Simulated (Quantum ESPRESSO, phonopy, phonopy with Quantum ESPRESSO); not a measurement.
# Calculated records

**AlN (P6_3mc): phonons against volume**

It takes space group P6_3mc (No. 186, hexagonal). The conventional cell has a = 3.092 Å, b = 3.092 Å, c = 4.953 Å, α = 90.00°, β = 90.00°, γ = 120.00°. Nearest to Al lie 4 N at 1.88 to 1.89 Å. Nearest to N lie 4 Al at 1.88 to 1.89 Å. Farther neighbours and most contacts between anions are not listed.

```
method                                 : DFT LDA, scalar-relativistic, plane waves, GBRV ultrasoft pseudopotentials
program                                : Quantum ESPRESSO 7.5, phonopy with Quantum ESPRESSO 4.10.0 / 7.5 and phonopy 4.10.0
settings of one run                    : cutoff 45 Ry, 6×6×4 k-mesh, fixed occupations, 2×2×2 supercell, supercell k mesh 3×3×2, displacement 0.02 Å
notes                                  : The database entry behind the starting cell differs from later determinations by our own check (inner coordinate u about 0.002 short).
volume expansion coefficient at 300 K  : 8.8 1e-6/K
isothermal bulk modulus at 300 K       : 204.8 GPa
C_P at 300 K                           : 15.20 J/mol-atom/K
Grüneisen parameter at 300 K           : 0.74
mean mode Grüneisen parameter at 300 K : 0.719
```

Near room temperature AlN expands by 8.8 × 10⁻⁶/K in volume by LDA, with C_P = 15.2 J/(mol K) per mole of atoms and B_T = 205 GPa. The q-mesh is coarse, and the expansion can converge slowly with it.

Wall times in the study that this comes from, which may hold more runs than are used here (LDA, AlN, cutoff 45 Ry), on shared hosts:

| program | run | atoms | k-mesh | supercell | hardware | runs | wall time |
| --- | --- | --- | --- | --- | --- | --- | --- |
| Quantum ESPRESSO's pw.x | SCF | 4 | 6×6×4 | – | 8 MPI ranks of Arm Neoverse V1 | 1 | 1.8 s |
| Quantum ESPRESSO's pw.x | cell relaxation | 4 | 9×9×6 | – | 8 MPI ranks of Arm Neoverse V1 | 1 | 13 s |
| Quantum ESPRESSO's pw.x | SCF | 4 | 10×10×6 | – | 8 MPI ranks of Arm Neoverse V1 | 6 | 3.1 to 4 s each |
| Quantum ESPRESSO's ph.x | phonons by linear response | 4 | 10×10×6 | – | 8 MPI ranks of Arm Neoverse V1 | 6 | 53 to 61 s each |
| Quantum ESPRESSO's pw.x | SCF | 32 in the unit cell | 3×3×2 | 2×2×2 | 2 MPI ranks of Arm Neoverse V1 | 7 | 3.4 to 4.3 min each |
| Quantum ESPRESSO's pw.x | cell relaxation | 4 | 10×10×6 | – | 8 MPI ranks of Arm Neoverse V1 | 5 | 9.6 to 11 s each |

Each time is that of one step. Some steps read the files of earlier runs, which need not all be listed here.

[Logs are printed without paths, hosts, clocks, repeated set-up lines and the standing remarks that a program may print on its own settings, such as how far it seeks lower states.]

[Hosts, paths, dates, database ids (printed as entryN), source tags and the programs' standing remarks are cut or masked in the printed files.]

[A step with changed settings may run another functional than the one named; its input shows which.]
